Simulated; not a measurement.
# Elastic Moduli and Sound Velocities of Polycrystalline Zincblende CdTe

## Problem

Cadmium telluride is used in solar cells as a polycrystalline film on a foreign substrate. The stress left in such a film after cooling depends on its Young's modulus and Poisson's ratio, and an acoustic test of a polycrystalline piece needs its sound velocities. All of these can be obtained from the three elastic constants of the cubic zincblende crystal, if the grains are densely packed and randomly oriented.

The constants below were computed for a static lattice in the local density approximation (LDA). "Ions relaxed" matters here: a $C_{44}$ shear of zincblende displaces the Cd and Te sublattices against each other, and this displacement softens the crystal.

| quantity | symbol | value | unit | origin |
| --- | --- | --- | --- | --- |
| elastic constant C₁₁, ions relaxed, 0 K | $C_{11}$ | 58.57 | GPa | computed [1] |
| elastic constant C₁₂, ions relaxed, 0 K | $C_{12}$ | 40.02 | GPa | computed [1] |
| elastic constant C₄₄, ions relaxed, 0 K | $C_{44}$ | 21.53 | GPa | computed [1] |
| mean atomic mass | $\bar M$ | 120.01 | u | tabulated atomic mass (natural abundance) |
| volume an atom | $V_a$ | 32.916 | Å³ | computed [1] |
| computed cubic lattice constant | $a$ | 6.4096 | Å | computed [1] |

[1] Computed: unnamed code, DFT LDA, scalar-relativistic, plane waves, PAW.

Constants: $u$ = 1.6605×10⁻²⁷ kg.

The runs behind the computed values (settings):

| task | program | k mesh | cutoff | occupations | volume an atom (Å³) | gap on the mesh (eV) |
| --- | --- | --- | --- | --- | --- | --- |
| elastic | unnamed code | 6×6×6 | 420 eV | gaussian 0.02 eV | 32.916 | 0.61 |

The gap on the mesh is some thirty times the smearing width, so the states are filled as in an insulator.

1. Is the crystal stable against every small homogeneous strain?
2. What is the bulk modulus of the polycrystal, between which bounds does its shear modulus lie, and how anisotropic are the grains?
3. What are Young's modulus, Poisson's ratio and the two sound velocities?
4. How does the bulk modulus compare with a measured one, and what explains the difference?

## Solution

### Stability of the single crystal

The strain energy per volume,

$$U=\tfrac12\sum_{ij}C_{ij}\,\varepsilon_i\varepsilon_j ,$$

must be positive for every strain, which requires all eigenvalues of the matrix $C$ to be positive. For a cubic crystal they are $C_{11}+2C_{12}$ (uniform compression), $C_{11}-C_{12}$ (twice) and $C_{44}$ (three times). The first is a sum of positive numbers, the last is 21.53 GPa, and the second is

$$C_{11}-C_{12}=58.57-40.02=18.55\ \text{GPa}.$$

The crystal is mechanically stable.

### Bulk modulus

Equal strain along the three cube axes produces equal stress along them, whatever the orientation of the grain. Uniform strain and uniform stress are then both satisfied at once, and the polycrystal has exactly the bulk modulus of the single crystal:

$$K=\frac{C_{11}+2C_{12}}{3}=\frac{58.57+2\times40.02}{3}=46.20\ \text{GPa}.$$

### Bounds on the shear modulus

There are five independent strains that conserve volume. In two of them the cubic crystal responds with the shear modulus $(C_{11}-C_{12})/2$, in the other three with $C_{44}$. Averaging over all orientations gives the five equal weight.

Voigt's approximation imposes the same strain on every grain. The true strain field has the lowest energy, so this trial field gives an upper bound, the arithmetic mean of the five moduli:

$$G_V=\frac{C_{11}-C_{12}+3C_{44}}{5}=\frac{18.55+3\times21.53}{5}=16.63\ \text{GPa}.$$

Reuss's approximation imposes the same stress. Compliances are then averaged, and the harmonic mean is a lower bound:

$$G_R=\frac{5(C_{11}-C_{12})C_{44}}{4C_{44}+3(C_{11}-C_{12})}
=\frac{5\times18.55\times21.53}{4\times21.53+3\times18.55}=14.09\ \text{GPa}.$$

Hill's value is the mean of the two:

$$G=\frac{16.63+14.09}{2}=15.36\ \text{GPa}.$$

It is a convention, but the bounds limit its error to half their distance, about eight per cent.

The universal anisotropy index vanishes for isotropic grains. With $K_V/K_R=1$ it is

$$A^U=5\frac{G_V}{G_R}+\frac{K_V}{K_R}-6=5\times\frac{16.63}{14.09}+1-6=0.90 .$$

The anisotropy is strong: $C_{44}$ is more than twice the other shear modulus, $(C_{11}-C_{12})/2$.

### Young's modulus and Poisson's ratio

A uniaxial stress $\sigma$ stretches an isotropic solid by $\sigma/9K+\sigma/3G$ along its axis and by $\sigma/9K-\sigma/6G$ across it. Hence

$$E=\frac{9KG}{3K+G}=\frac{9\times46.20\times15.36}{3\times46.20+15.36}=41.48\ \text{GPa},$$

$$\nu=\frac{3K-2G}{2(3K+G)}=\frac{3\times46.20-2\times15.36}{2\times(3\times46.20+15.36)}=0.350 .$$

The material resists compression about three times as strongly as shear, which is why $\nu$ is rather high for a tetrahedrally bonded solid.

### Density and sound velocities

The density follows from the mean atomic mass and the computed volume an atom:

$$\rho=\frac{\bar M u}{V_a}=\frac{120.01\times1.6605\times10^{-27}\ \text{kg}}{32.916\times10^{-30}\ \text{m}^3}=6054\ \text{kg/m}^3 .$$

For waves much longer than a grain, $\rho v_l^2=K+4G/3$ and $\rho v_t^2=G$. With 1 GPa = $10^9$ kg m⁻¹ s⁻²,

$$v_l=\sqrt{\frac{(46.20+4\times15.36/3)\times10^9}{6054}}=3319\ \text{m/s},$$

$$v_t=\sqrt{\frac{15.36\times10^9}{6054}}=1593\ \text{m/s}.$$

The uncertainty of Hill's mean enters $E$ almost in full and $v_t$ by half.

| step | symbol | value | unit |
| --- | --- | --- | --- |
| Born criterion for the shear C₁₁ − C₁₂ (must be positive, as C₄₄ must) | $C_{11}-C_{12}$ | 18.55 | GPa |
| bulk modulus (Voigt and Reuss coincide in a cubic crystal) | $K$ | 46.20 | GPa |
| Voigt shear modulus | $G_V$ | 16.63 | GPa |
| Reuss shear modulus | $G_R$ | 14.09 | GPa |
| Hill shear modulus | $G$ | 15.36 | GPa |
| Young's modulus | $E$ | 41.48 | GPa |
| Poisson's ratio | $\nu$ | 0.350 | – |
| universal anisotropy index | $A^U$ | 0.90 | – |
| density | $\rho$ | 6054 | kg/m³ |
| longitudinal sound velocity | $v_l$ | 3319 | m/s |
| transverse sound velocity | $v_t$ | 1593 | m/s |

### Comparison with measurement

| quantity | by hand | reference | unit | hand value less reference |
| --- | --- | --- | --- | --- |
| bulk modulus, against measurement (B0 of zincblende phase) | 46.20 | 42 (a) | GPa | +4.20 (+10.0 %) |
| computed lattice constant, against measurement (for the size of the functional's volume error) | 6.4096 | 6.486 (b) | Å | −0.076 (−1.2 %) |

(a) Measured: "Multiscale insight into the Cd1-xZnxTe vibrational-mechanical properties -- High-pressure experiments and ab initio calculations" (2023, arXiv:2306.14539); high-pressure XRD, equation-of-state fit; literature value for the parent compound; literature HP-XRD value from an equation-of-state fit; depends on B0' (about 6.4 for CdTe); stated uncertainty 4.8 %.

(b) Measured: "Electronic structure, structural and optical properties of thermally evaporated CdTe thin films" (2006, arXiv:cond-mat/0608141); earlier experiment, sample not described.

The computed bulk modulus is ten per cent above the one from high-pressure X-ray diffraction, about twice the stated uncertainty. The lattice constant points to the main cause. LDA overbinds, and its cell is 1.2 % too short, so between three and four per cent too small in volume. With $K'=dK/dP$ and $dP=-K\,dV/V$,

$$\frac{dK}{K}=-K'\,\frac{dV}{V}.$$

For the $K'$ of about 6.4 that goes with the measurement, the small cell alone should stiffen the crystal by roughly a fifth, twice the miss. Even a $K'$ of four would give more than the miss. This argument implies that LDA is somewhat too soft at a given volume, and that the agreement to ten per cent rests partly on two errors of opposite sign.

Zero-point motion and heat soften a real crystal by a few per cent, also in the direction of the miss. The part of this that acts through expansion is already contained in the measured lattice constant and must not be counted twice.

The reference has its own weakness. Zincblende CdTe changes phase at a few gigapascals, so the fit covers a short range of pressure. Such a fit mainly fixes the mean stiffness over the range, about $K_0+K_0'P_{\max}/2$. Lowering $K_0'$ by one therefore raises $K_0$ by half the pressure range, one or two gigapascals, which would bring it closer to the computed value.

For the longitudinal velocity the errors partly cancel. $K$ supplies about seven tenths of $\rho v_l^2$, so its excess raises $v_l$ by three to four per cent, while the too high density takes back almost two. The measured $K$ tests only the combination $C_{11}+2C_{12}$; the shear constants, and with them $E$ and $v_t$, are not confirmed by it.

### Range of validity

The results hold for small elastic strains in a dense, untextured body many grains thick, at low temperature. At room temperature the moduli are a few per cent lower, and sound then follows the adiabatic bulk modulus, which exceeds the isothermal one by about a per cent or less. At volume changes of a few per cent the pressure dependence of the constants takes over, and at a few gigapascals the zincblende phase itself ends.

Pores lower the moduli. Preferred orientation, common in deposited films, makes them depend on direction, and the average must then be weighted with the actual distribution of grains. The velocities also require wavelengths well above the grain size. For grains of one micrometre the transverse wavelength shrinks to that size near 1.6 GHz; on approaching this frequency grain boundaries scatter the wave, and far above it each grain carries sound with the direction-dependent velocities of the single crystal.

Measured cost of this study's runs, whether or not they are used above (LDA, CdTe, 2 atoms, k-mesh 6×6×6, cutoff 420 eV), all on 4 threads of Arm Neoverse N1, shared host:

| run | wall time |
| --- | --- |
| cell relaxation | 8.3 s |
| elastic constants | 23 s |

[Starting structures of one or more of these runs were taken from the Crystallography Open Database.]
